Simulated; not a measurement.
# N_i (7-fold void) in Be3N2 (P6_3/mmc), charge −3

Wanted: the geometry of N_i (7-fold void) at charge −3 in Be3N2 (P6_3/mmc), and the states that it brings. We take a cell of 120 host atoms with 1 N put in.

Main program and level: unnamed code; plane-wave PAW DFT, PBEsol; relaxation and single points of a defect supercell at fixed charge in a uniform background.

## Step 1: Set-up

The cell holds 121 atoms: 72 Be and 49 N. Cell: a = 9.829 Å, b = 9.829 Å, c = 9.710 Å, α = 90.0°, β = 90.0°, γ = 120.0°. It derives from Be3N2 (space group P6_3/mmc). Nearest the centre at fractional (0.500, 0.667, 0.090): N121 at 0.00 Å, Be97 at 1.64 Å, Be91 at 1.64 Å, Be92 at 1.64 Å, Be33 at 1.64 Å, N51 at 1.86 Å, N110 at 1.86 Å, N109 at 1.86 Å. The cell carries charge −3.

Screening for the image-charge correction: ε∞ = (4.54, 4.54, 5.47), ε0 = (11.71, 11.71, 32.82), from a response run on this crystal (DFPT, PBEsol) at that run's own cell.

The cell's shortest repeat is 9.7 Å.

Spin is on, and the cell's moment is fixed at 2 μB.

## Step 2: Relaxing the atoms, PBEsol

Random displacements of about 0.05 Å break the site symmetry at the start, so that the relaxation can reach a distorted minimum if there is one. Forces are taken at one point at (¼, ¼, ¼). The cell holds 3 electrons more than the neutral one, with a uniform background that keeps it neutral on the whole. The moment is locked at 2 μB to get this spin state; other moments, where tried, are runs of their own.

qm3_M2.relax/input.yaml reads:

```yaml
crystal:
  lattice:
    - [8.51188336, 4.91433815, 0.0]
    - [-8.51188336, 4.91433815, 0.0]
    - [0.0, 0.0, 9.71005664]
  atoms:
    - { symbol: Be, position: [0.0, 0.33333333, 0.07824696] }
    - { symbol: Be, position: [0.16666667, 0.16666667, 0.07824696] }
    - { symbol: Be, position: [0.33333333, 0.0, 0.07824696] }
    - { symbol: Be, position: [0.0, 0.16666667, 0.57824696] }
    - { symbol: Be, position: [0.16666667, 0.0, 0.57824696] }
    - { symbol: Be, position: [0.33333333, 0.33333333, 0.57824696] }
    - { symbol: Be, position: [0.0, 0.16666667, 0.92175304] }
    - { symbol: Be, position: [0.16666667, 0.0, 0.92175304] }
    - { symbol: Be, position: [0.33333333, 0.33333333, 0.92175304] }
    - { symbol: Be, position: [0.0, 0.33333333, 0.42175304] }
    - { symbol: Be, position: [0.16666667, 0.16666667, 0.42175304] }
    - { symbol: Be, position: [0.33333333, 0.0, 0.42175304] }
    - { symbol: Be, position: [0.0, 0.0, 0.25] }
    - { symbol: Be, position: [0.16666667, 0.33333333, 0.25] }
    - { symbol: Be, position: [0.33333333, 0.16666667, 0.25] }
    - { symbol: Be, position: [0.0, 0.0, 0.75] }
    - { symbol: Be, position: [0.16666667, 0.33333333, 0.75] }
    - { symbol: Be, position: [0.33333333, 0.16666667, 0.75] }
    - { symbol: "N", position: [0.0, 0.0, 0.0] }
    - { symbol: "N", position: [0.16666667, 0.33333333, 0.0] }
    - { symbol: "N", position: [0.33333333, 0.16666667, 0.0] }
    - { symbol: "N", position: [0.0, 0.0, 0.5] }
    - { symbol: "N", position: [0.16666667, 0.33333333, 0.5] }
    - { symbol: "N", position: [0.33333333, 0.16666667, 0.5] }
    - { symbol: "N", position: [0.0, 0.33333333, 0.25] }
    - { symbol: "N", position: [0.16666667, 0.16666667, 0.25] }
    - { symbol: "N", position: [0.33333333, 0.0, 0.25] }
    - { symbol: "N", position: [0.0, 0.16666667, 0.75] }
    - { symbol: "N", position: [0.16666667, 0.0, 0.75] }
    - { symbol: "N", position: [0.33333333, 0.33333333, 0.75] }
    - { symbol: Be, position: [0.0, 0.83333333, 0.07824696] }
    - { symbol: Be, position: [0.16666667, 0.66666667, 0.07824696] }
    - { symbol: Be, position: [0.33333333, 0.5, 0.07824696] }
    - { symbol: Be, position: [0.0, 0.66666667, 0.57824696] }
    - { symbol: Be, position: [0.16666667, 0.5, 0.57824696] }
    - { symbol: Be, position: [0.33333333, 0.83333333, 0.57824696] }
    - { symbol: Be, position: [0.0, 0.66666667, 0.92175304] }
    - { symbol: Be, position: [0.16666667, 0.5, 0.92175304] }
    - { symbol: Be, position: [0.33333333, 0.83333333, 0.92175304] }
    - { symbol: Be, position: [0.0, 0.83333333, 0.42175304] }
    - { symbol: Be, position: [0.16666667, 0.66666667, 0.42175304] }
    - { symbol: Be, position: [0.33333333, 0.5, 0.42175304] }
    - { symbol: Be, position: [0.0, 0.5, 0.25] }
    - { symbol: Be, position: [0.16666667, 0.83333333, 0.25] }
    - { symbol: Be, position: [0.33333333, 0.66666667, 0.25] }
    - { symbol: Be, position: [0.0, 0.5, 0.75] }
    - { symbol: Be, position: [0.16666667, 0.83333333, 0.75] }
    - { symbol: Be, position: [0.33333333, 0.66666667, 0.75] }
    - { symbol: "N", position: [0.0, 0.5, 0.0] }
    - { symbol: "N", position: [0.16666667, 0.83333333, 0.0] }
    - { symbol: "N", position: [0.33333333, 0.66666667, 0.0] }
    - { symbol: "N", position: [0.0, 0.5, 0.5] }
    - { symbol: "N", position: [0.16666667, 0.83333333, 0.5] }
    - { symbol: "N", position: [0.33333333, 0.66666667, 0.5] }
    - { symbol: "N", position: [0.0, 0.83333333, 0.25] }
    - { symbol: "N", position: [0.16666667, 0.66666667, 0.25] }
    - { symbol: "N", position: [0.33333333, 0.5, 0.25] }
    - { symbol: "N", position: [0.0, 0.66666667, 0.75] }
    - { symbol: "N", position: [0.16666667, 0.5, 0.75] }
    - { symbol: "N", position: [0.33333333, 0.83333333, 0.75] }
    - { symbol: Be, position: [0.5, 0.33333333, 0.07824696] }
    - { symbol: Be, position: [0.66666667, 0.16666667, 0.07824696] }
    - { symbol: Be, position: [0.83333333, 0.0, 0.07824696] }
    - { symbol: Be, position: [0.5, 0.16666667, 0.57824696] }
    - { symbol: Be, position: [0.66666667, 0.0, 0.57824696] }
    - { symbol: Be, position: [0.83333333, 0.33333333, 0.57824696] }
    - { symbol: Be, position: [0.5, 0.16666667, 0.92175304] }
    - { symbol: Be, position: [0.66666667, 0.0, 0.92175304] }
    - { symbol: Be, position: [0.83333333, 0.33333333, 0.92175304] }
    - { symbol: Be, position: [0.5, 0.33333333, 0.42175304] }
    - { symbol: Be, position: [0.66666667, 0.16666667, 0.42175304] }
    - { symbol: Be, position: [0.83333333, 0.0, 0.42175304] }
    - { symbol: Be, position: [0.5, 0.0, 0.25] }
    - { symbol: Be, position: [0.66666667, 0.33333333, 0.25] }
    - { symbol: Be, position: [0.83333333, 0.16666667, 0.25] }
    - { symbol: Be, position: [0.5, 0.0, 0.75] }
    - { symbol: Be, position: [0.66666667, 0.33333333, 0.75] }
    - { symbol: Be, position: [0.83333333, 0.16666667, 0.75] }
    - { symbol: "N", position: [0.5, 0.0, 0.0] }
    - { symbol: "N", position: [0.66666667, 0.33333333, 0.0] }
    - { symbol: "N", position: [0.83333333, 0.16666667, 0.0] }
    - { symbol: "N", position: [0.5, 0.0, 0.5] }
    - { symbol: "N", position: [0.66666667, 0.33333333, 0.5] }
    - { symbol: "N", position: [0.83333333, 0.16666667, 0.5] }
    - { symbol: "N", position: [0.5, 0.33333333, 0.25] }
    - { symbol: "N", position: [0.66666667, 0.16666667, 0.25] }
    - { symbol: "N", position: [0.83333333, 0.0, 0.25] }
    - { symbol: "N", position: [0.5, 0.16666667, 0.75] }
    - { symbol: "N", position: [0.66666667, 0.0, 0.75] }
    - { symbol: "N", position: [0.83333333, 0.33333333, 0.75] }
    - { symbol: Be, position: [0.5, 0.83333333, 0.07824696] }
    - { symbol: Be, position: [0.66666667, 0.66666667, 0.07824696] }
    - { symbol: Be, position: [0.83333333, 0.5, 0.07824696] }
    - { symbol: Be, position: [0.5, 0.66666667, 0.57824696] }
    - { symbol: Be, position: [0.66666667, 0.5, 0.57824696] }
    - { symbol: Be, position: [0.83333333, 0.83333333, 0.57824696] }
    - { symbol: Be, position: [0.5, 0.66666667, 0.92175304] }
    - { symbol: Be, position: [0.66666667, 0.5, 0.92175304] }
    - { symbol: Be, position: [0.83333333, 0.83333333, 0.92175304] }
    - { symbol: Be, position: [0.5, 0.83333333, 0.42175304] }
    - { symbol: Be, position: [0.66666667, 0.66666667, 0.42175304] }
    - { symbol: Be, position: [0.83333333, 0.5, 0.42175304] }
    - { symbol: Be, position: [0.5, 0.5, 0.25] }
    - { symbol: Be, position: [0.66666667, 0.83333333, 0.25] }
    - { symbol: Be, position: [0.83333333, 0.66666667, 0.25] }
    - { symbol: Be, position: [0.5, 0.5, 0.75] }
    - { symbol: Be, position: [0.66666667, 0.83333333, 0.75] }
    - { symbol: Be, position: [0.83333333, 0.66666667, 0.75] }
    - { symbol: "N", position: [0.5, 0.5, 0.0] }
    - { symbol: "N", position: [0.66666667, 0.83333333, 0.0] }
    - { symbol: "N", position: [0.83333333, 0.66666667, 0.0] }
    - { symbol: "N", position: [0.5, 0.5, 0.5] }
    - { symbol: "N", position: [0.66666667, 0.83333333, 0.5] }
    - { symbol: "N", position: [0.83333333, 0.66666667, 0.5] }
    - { symbol: "N", position: [0.5, 0.83333333, 0.25] }
    - { symbol: "N", position: [0.66666667, 0.66666667, 0.25] }
    - { symbol: "N", position: [0.83333333, 0.5, 0.25] }
    - { symbol: "N", position: [0.5, 0.66666667, 0.75] }
    - { symbol: "N", position: [0.66666667, 0.5, 0.75] }
    - { symbol: "N", position: [0.83333333, 0.83333333, 0.75] }
    - { symbol: "N", position: [0.5, 0.666667, 0.09025] }
  host:
    repeats: [2, 2, 1]
    atoms:
      - { symbol: Be, position: [0.0, 0.66666667, 0.07824696] }
      - { symbol: Be, position: [0.33333333, 0.33333333, 0.07824696] }
      # ... 28 more atoms of the perfect host
total_charge: -3
basis:
  ecutwfc: 420
  xc_grid: 2
hamiltonian:
  xc: pbesol
kpoints:
  mp_grid: { grid: [1, 1, 1], shift: [0.25, 0.25, 0.25] }
magnetization:
  spin_polarized: true
  initial_magnetization: 2
  spin_locking: { lock_magnetization: hard }
scf:
  occupations: { method: fixed }
  max_iter: 60
output:
  forces: true
  charged_corrections:
    epsilon: [4.54, 4.54, 5.47]
    static_epsilon: [11.71, 11.71, 32.82]
    defect_position: [0.5, 0.666667, 0.09025]
relax:
  f_tol: 0.02
  max_steps: 80
  random_displacement: { amplitude: 0.05, seed: 104 }
checkpoint:
  write: "../qm3_M2.relax.run"
  compress: false
  write_wavefunctions: true
  write_every: 100000
```

Launch:

```console
dft run input.yaml --threads 4 --pin off --max-ram 7536MiB --backend cpu --events-out ev --progress --plain --runs-dir out
```

Numbers of over 12 decimals in the logs are rounded to 6 here.

What it wrote:

```text
[... repeated set-up lines and file paths are left out, and long positions are rounded to six places ...]
Engine: dft, aarch64-unknown-linux-gnu
Pseudopotentials: kind: paw
Pseudopotential: Be, paw, valence charge 2, recommended cutoff 420 eV (normal), Be.paw
Pseudopotential: N, paw, valence charge 5, recommended cutoff 420 eV (normal), N.paw
Functional definition: PBEsol
  exchange = pbesol_x
  correlation = pbesol_c
Crystal: 121 atoms, lattice volume = 812.349 Å³
Basis set: ecut = 420 eV, 15933 PW (Γ), exchange–correlation on 144×144×144 points (8 copies of the dense FFT grid, shifted against one another)
Bands: 318, of which v1, the nominal top of the filled ones, is band 196 counted from 1 (195 counted from 0)
Symmetry: 1 space group operations
k-points: 1
Non-local potential: Be, projectors of the file, l = 0: 2, l = 1: 2, l = 2: 1
Non-local potential: N, projectors of the file, l = 0: 2, l = 1: 2, l = 2: 1
PAW form: soft (Blöchl's): semilocal exchange-correlation on the pseudo side does not see the compensation charge
PAW frozen core: Be, regenerated for the run's functional, and the local potential with it (the file was generated under x = pbe(κ = 0.804, μ = 0.219515), c = pbe(β = 0.066725))
PAW frozen core: N, regenerated for the run's functional, and the local potential with it (the file was generated under x = pbe(κ = 0.804, μ = 0.219515), c = pbe(β = 0.066725))
PAW one-centre angular grid: Be, 110 points (default); XC on 64 Gauss nodes
PAW one-centre angular grid: N, 110 points (default); XC on 64 Gauss nodes
Initial density: superposition of atomic densities (chi_scale 0.1, normalization cell, long waves kept (reshape's long-wave potential 0.23 eV rms))
Starting moments: Σ|m| = 2 μB on 121 of 121 sites
Initial wavefunctions: pseudopotential atomic-orbital guess
Functional: x = pbesol(κ = 0.804, μ = 0.123457), c = pbesol(β = 0.046)
SCF iter   1: F=—  HF=-25171.587811 eV  |F-HF|=—  |Δ(HF+E_count)|=         —  Δρ=5.65e-2 (↑5.64e-2 ↓5.65e-2)  dr2=1.19e2  dr2_m=3.16e-1  M=2.000 μB ∫|m|=2.001 μB  β_m=0.30  ethr=3.10e-3  ⟨swp⟩=6.0  Hψ=2504  notcnv=0  defer=238
preconditioner: auto → Resta (q_TF=auto, 2.416 Å⁻¹)  ε∞=3.5  [insulator: Δε(μ)=0.094 eV  Ē_g=16.303 eV  n_scr=198 (ndim 8)  ℏωp=25.8 eV  f_vac=0.000  ε∞_Penn≈3.5]
spin=Collinear: Resta preconditioning applied to the charge; magnetization (m = ρ↑ − ρ↓) channel mixes plain (no charge-response kernel on spin).
SCF iter   2: F=—  HF=-25144.806516 eV  |F-HF|=—  |Δ(HF+E_count)|=    2.68e1  Δρ=3.02e-2 (↑2.92e-2 ↓3.02e-2)  dr2=3.20e1  dr2_m=1.35e-1  M=2.000 μB ∫|m|=2.007 μB  β_m=0.44  ethr=3.10e-3  ⟨swp⟩=2.5  Hψ=1057  notcnv=0  defer=234
SCF iter   3: F=—  HF=-25136.671082 eV  |F-HF|=—  |Δ(HF+E_count)|=    8.14e0  Δρ=1.33e-2 (↑1.33e-2 ↓1.29e-2)  dr2=3.99e0  dr2_m=4.28e-2  M=2.000 μB ∫|m|=2.052 μB  β_m=0.57  ethr=3.10e-3  ⟨swp⟩=2.0  Hψ=1002  notcnv=0  defer=234
SCF iter   4: F=—  HF=-25136.404154 eV  |F-HF|=—  |Δ(HF+E_count)|=   2.67e-1  Δρ=8.60e-3 (↑7.38e-3 ↓8.60e-3)  dr2=3.71e0  dr2_m=8.26e-3  M=2.000 μB ∫|m|=2.128 μB  β_m=0.52  ethr=1.02e-3  ⟨swp⟩=3.0  Hψ=956  notcnv=0  defer=239
SCF iter   5: F=—  HF=-25136.112787 eV  |F-HF|=—  |Δ(HF+E_count)|=   2.91e-1  Δρ=2.72e-3 (↑2.72e-3 ↓2.51e-3)  dr2=4.69e-1  dr2_m=2.32e-3  M=2.000 μB ∫|m|=2.140 μB  β_m=0.49  ethr=9.46e-4  ⟨swp⟩=2.5  Hψ=1002  notcnv=0  defer=239
SCF iter   6: F=—  HF=-25136.069938 eV  |F-HF|=—  |Δ(HF+E_count)|=   4.28e-2  Δρ=1.28e-3 (↑1.28e-3 ↓1.08e-3)  dr2=9.39e-2  dr2_m=5.05e-4  M=2.000 μB ∫|m|=2.150 μB  β_m=0.64  ethr=1.20e-4  ⟨swp⟩=2.0  Hψ=664  notcnv=0  defer=239
SCF iter   7: F=—  HF=-25136.064265 eV  |F-HF|=—  |Δ(HF+E_count)|=   5.67e-3  Δρ=5.19e-4 (↑2.98e-4 ↓5.19e-4)  dr2=3.64e-3  dr2_m=3.89e-4  M=2.000 μB ∫|m|=2.166 μB  β_m=0.68  ethr=2.40e-5  ⟨swp⟩=3.0  Hψ=571  notcnv=0  defer=240
SCF iter   8: F=—  HF=-25136.064895 eV  |F-HF|=—  |Δ(HF+E_count)|=   6.30e-4  Δρ=2.64e-4 (↑1.54e-4 ↓2.64e-4)  dr2=2.90e-3  dr2_m=6.23e-5  M=2.000 μB ∫|m|=2.172 μB  β_m=0.69  ethr=9.29e-7  ⟨swp⟩=2.0  Hψ=1031  notcnv=0  defer=240
SCF iter   9: F=—  HF=-25136.064669 eV  |F-HF|=—  |Δ(HF+E_count)|=   2.26e-4  Δρ=1.17e-4 (↑5.43e-5 ↓1.17e-4)  dr2=3.39e-4  dr2_m=2.03e-5  M=2.000 μB ∫|m|=2.173 μB  β_m=0.68  ethr=7.40e-7  ⟨swp⟩=2.0  Hψ=566  notcnv=0  defer=240
SCF iter  10: F=—  HF=-25136.064645 eV  |F-HF|=—  |Δ(HF+E_count)|=   2.45e-5  Δρ=3.52e-5 (↑2.49e-5 ↓3.52e-5)  dr2=1.98e-5  dr2_m=3.53e-6  M=2.000 μB ∫|m|=2.174 μB  β_m=0.78  ethr=8.64e-8  ⟨swp⟩=3.0  Hψ=753  notcnv=0  defer=240
SCF iter  11: F=—  HF=-25136.064646 eV  |F-HF|=—  |Δ(HF+E_count)|=   9.21e-7  Δρ=1.77e-5 (↑1.13e-5 ↓1.77e-5)  dr2=4.39e-6  dr2_m=7.08e-7  M=2.000 μB ∫|m|=2.175 μB  β_m=0.72  ethr=2.55e-9  ⟨swp⟩=4.0  Hψ=1434  notcnv=0
SCF iter  12: F=—  HF=-25136.064646 eV  |F-HF|=—  |Δ(HF+E_count)|=   1.91e-7  Δρ=7.06e-6 (↑3.75e-6 ↓7.06e-6)  dr2=8.13e-7  dr2_m=1.17e-7  M=2.000 μB ∫|m|=2.175 μB  β_m=0.77  ethr=1.12e-9  ⟨swp⟩=3.0  Hψ=1380  notcnv=0
SCF iter  13: F=-25136.064646 eV  HF=-25136.064646 eV  |F-HF|=4.71e-8  |Δ(HF+E_count)|=   4.08e-8  Δρ=2.55e-6 (↑1.30e-6 ↓2.55e-6)  dr2=8.04e-8  dr2_m=1.19e-8  M=2.000 μB ∫|m|=2.175 μB  ethr=2.07e-10  ⟨swp⟩=3.0  Hψ=1042  notcnv=0
SCF 1 converged in 13 iterations: F = -25136.064646 eV  dr2 = 8.04e-8
[...]
relax step   8: F+E_penalty+E_count = -25147.76062448 eV  Δ(F+E_penalty+E_count) = -1.074e-1 eV  max|allowed force component| = 1.263e-1 eV/Å  Δτ_max = 0.0894 Å  (6 SCF iters, dr2 threshold 1.49e-5 eV, accepted)
relax step   9: F+E_penalty+E_count = -25147.76825883 eV  Δ(F+E_penalty+E_count) = -7.634e-3 eV  max|allowed force component| = 5.206e-2 eV/Å  Δτ_max = 0.0492 Å  (6 SCF iters, dr2 threshold 1.53e-6 eV, accepted)
relax step  10: F+E_penalty+E_count = -25147.76967915 eV  Δ(F+E_penalty+E_count) = -1.420e-3 eV  max|allowed force component| = 2.747e-2 eV/Å  Δτ_max = 0.0213 Å  (7 SCF iters, accepted)
relax step  11: F+E_penalty+E_count = -25147.76823533 eV  Δ(F+E_penalty+E_count) = +1.444e-3 eV  max|allowed force component| = 2.775e-1 eV/Å  Δτ_max = 0.0396 Å  (6 SCF iters, rejected (line search))
relax step  12: F+E_penalty+E_count = -25147.77054887 eV  Δ(F+E_penalty+E_count) = -8.697e-4 eV  max|allowed force component| = 3.988e-2 eV/Å  Δτ_max = 0.0193 Å  (6 SCF iters, accepted)
relax step  13: F+E_penalty+E_count = -25147.77063455 eV  Δ(F+E_penalty+E_count) = -8.568e-5 eV  max|allowed force component| = 1.193e-2 eV/Å  Δτ_max = 0.0036 Å  (4 SCF iters, dr2 threshold 4.43e-7 eV, accepted)
[...]
relax step  14: F+E_penalty+E_count = -25147.77063460 eV  Δ(F+E_penalty+E_count) = -5.379e-8 eV  max|allowed force component| = 1.192e-2 eV/Å  Δτ_max = 0.0000 Å  (3 SCF iters, accepted)
NSCF: frozen V_eff on 1 k-points
the band table was solved once a step of the walk had ended and its energy, with any forces and stress, was formed, with the checks that follow a solve (3337 applications of the Hamiltonian). They found nothing against the state; [...]
SCF converged after 3 iterations
Magnetization: 2.0000 μB (197.0000 up, 195.0000 down)
Absolute magnetization: 2.1074 μB (∫|ρ↑−ρ↓|, with the PAW one-centre terms)
Spin contamination: 0.0025 ħ² per cell (⟨S²⟩ above its minimum at these occupations)
Per-site moments (μB) at R_I (Å): [(0.0016486, 0.690498), (0.00249696, 0.687047), (0.000851673, 0.688130), [... 118 left out ...]
Free energy (F): -25147.770635 eV
Harris-Foulkes:  -25147.770635 eV  (|F-HF|=6.49e-9)
Internal energy: -25147.770635 eV  (E = F + TS)
E sigma→0 (E₀):  -25147.770635 eV
Fermi energy:    11.463398 (↑ 12.183174, ↓ 8.191246) eV
--- Per-component energies (eV) ---
  E_band       = 734.180127
  E_kinetic    = 8193.900065
  E_local      = -9963.888775  (includes V_loc(G=0)·N_el)
  E_nonlocal   = 2581.779559
  E_hartree    = 3177.156319
  E_xc         = -4436.954255
  E_vxc        = -5363.811677  (∫ρ·V_xc dr)
  E_paw        = -10149.926498  (= ΣΔE_a)
  E_vpaw       = -1068.116682  (= ΣTr[D̂ρ^β])
  E_aug_tail   = 0.004742  (compensation charges beyond the density's cutoff)
  E_ewald      = -14551.904889
  E_core_change = 2.063098  (= ΣΔE_core)
  E_smearing   = -0.000000  (= −TS)
  E_closure    = -0.000000  (closes the sum)
  E_deformation_potential = -56.463568  (in the stress; not in F)
  Σ components = -25147.770635   (vs F -25147.770635, Δ=0.00e0)
--- Forces (eV/Å), atoms counted from 1 ---
  atom   1  Be     0.00056409    -0.00237001     0.00181859
  atom   2  Be    -0.00048951    -0.00210426     0.00163939
  [... 30 atoms left out ...]
  atom  33  Be     0.00332808    -0.00281378    -0.00007095
  [... 11 atoms left out ...]
  atom  45  Be    -0.00046866    -0.00147574    -0.00111485
  [... 5 atoms left out ...]
  atom  51  N      0.00439960     0.00238231     0.00250648
  [... 39 atoms left out ...]
  atom  91  Be    -0.00043946     0.00026756     0.00428720
  atom  92  Be     0.00244712    -0.00071797    -0.00051065
  [... 4 atoms left out ...]
  atom  97  Be     0.00620946    -0.00277373    -0.00844504
  [... 11 atoms left out ...]
  atom 109  N      0.00504635    -0.00301165     0.00083547
  atom 110  N     -0.00001887    -0.00453304     0.00310187
  [... 4 atoms left out ...]
  atom 115  N      0.00018969     0.00035861     0.00035553
  [... 5 atoms left out ...]
  atom 121  N     -0.01192045     0.00559361    -0.00362383
  max |Σ_I F_I| component: 4.41e-5 eV/Å
--- Charged-cell corrections in eV (Makov–Payne, q = -3.000 e, ε = [11.710, 11.710, 32.820]) ---
  F (periodic)     = -25147.770635  (uncorrected; the corrections below are reported, never added to it)
  E_corr1          = +1.118591  (monopole, q²α_M/2ε̄L, of the cell on which ε is isotropic)
  F Makov-Payne    = -25146.652044  (F + E_corr1; no measured alignment; for a localised charge, not one spread in a band: unchecked)
  no potential alignment in this run, which stands beside a crystal: run the host's input off dft write-host-input, and read the two finished runs by dft place-levels (neither reads a slab, a wire or a sheet, whose cell leaves a vacuum)
--- Band table (eV) ---
  k-point 0 ↑: bands = ["-8.4106", "-8.1467", "-7.9294", "-7.8655", [... 310 left out ...] "19.7117", "19.7249", "19.7646", "19.8023"]
  k-point 0 ↓: bands = ["-8.2444", "-8.0439", "-7.9091", "-7.8472", [... 310 left out ...] "19.7436", "19.7553", "19.7947", "19.8336"]
--- Relaxed structure (14 steps of the walk, 13 accepted, 0 SCFs on fresh bases) ---
  F+E_penalty+E_count = -25147.77063460 eV   max|allowed force component| = 1.192e-2 eV/Å
  atoms:
    - { symbol: Be, position: [-0.000612, 0.335422, 0.079531] }
    - { symbol: Be, position: [0.168720, 0.172264, 0.080672] }
    [... 30 atoms left out ...]
    - { symbol: Be, position: [0.315313, 0.510378, 0.096011] }
    [... 11 atoms left out ...]
    - { symbol: Be, position: [0.329600, 0.669932, 0.275724] }
    [... 5 atoms left out ...]
    - { symbol: N, position: [0.316552, 0.669339, -0.008787] }
    [... 39 atoms left out ...]
    - { symbol: Be, position: [0.500877, 0.768083, 0.084679] }
    - { symbol: Be, position: [0.685262, 0.694707, 0.095605] }
    [... 4 atoms left out ...]
    - { symbol: Be, position: [0.497413, 0.624934, 0.917937] }
    [... 11 atoms left out ...]
    - { symbol: N, position: [0.499991, 0.453321, -0.063932] }
    - { symbol: N, position: [0.683992, 0.853209, -0.009440] }
    [... 4 atoms left out ...]
    - { symbol: N, position: [0.500494, 0.831042, 0.249736] }
    [... 5 atoms left out ...]
    - { symbol: N, position: [0.500272, 0.590462, 0.081365] }
```

Run time: 5 min. Hardware: 4 threads of Arm Neoverse V2, shared host; peak memory 3 GiB.

(Continued in part 2 of 2.)

[Logs are printed without paths, hosts, clocks, repeated set-up lines and the standing remarks that a program may print on its own settings, such as how far it seeks lower states.]

[Hosts, paths, dates, database ids (printed as entryN), source tags and the programs' standing remarks are cut or masked in the printed files.]

[A defect's name tells the site on which it was built; relaxed atoms can leave that site.]

[For some hosts the program warned that the k-mesh of the response run may be too coarse for force constants and the static dielectric constant; such warnings are not shown here.]
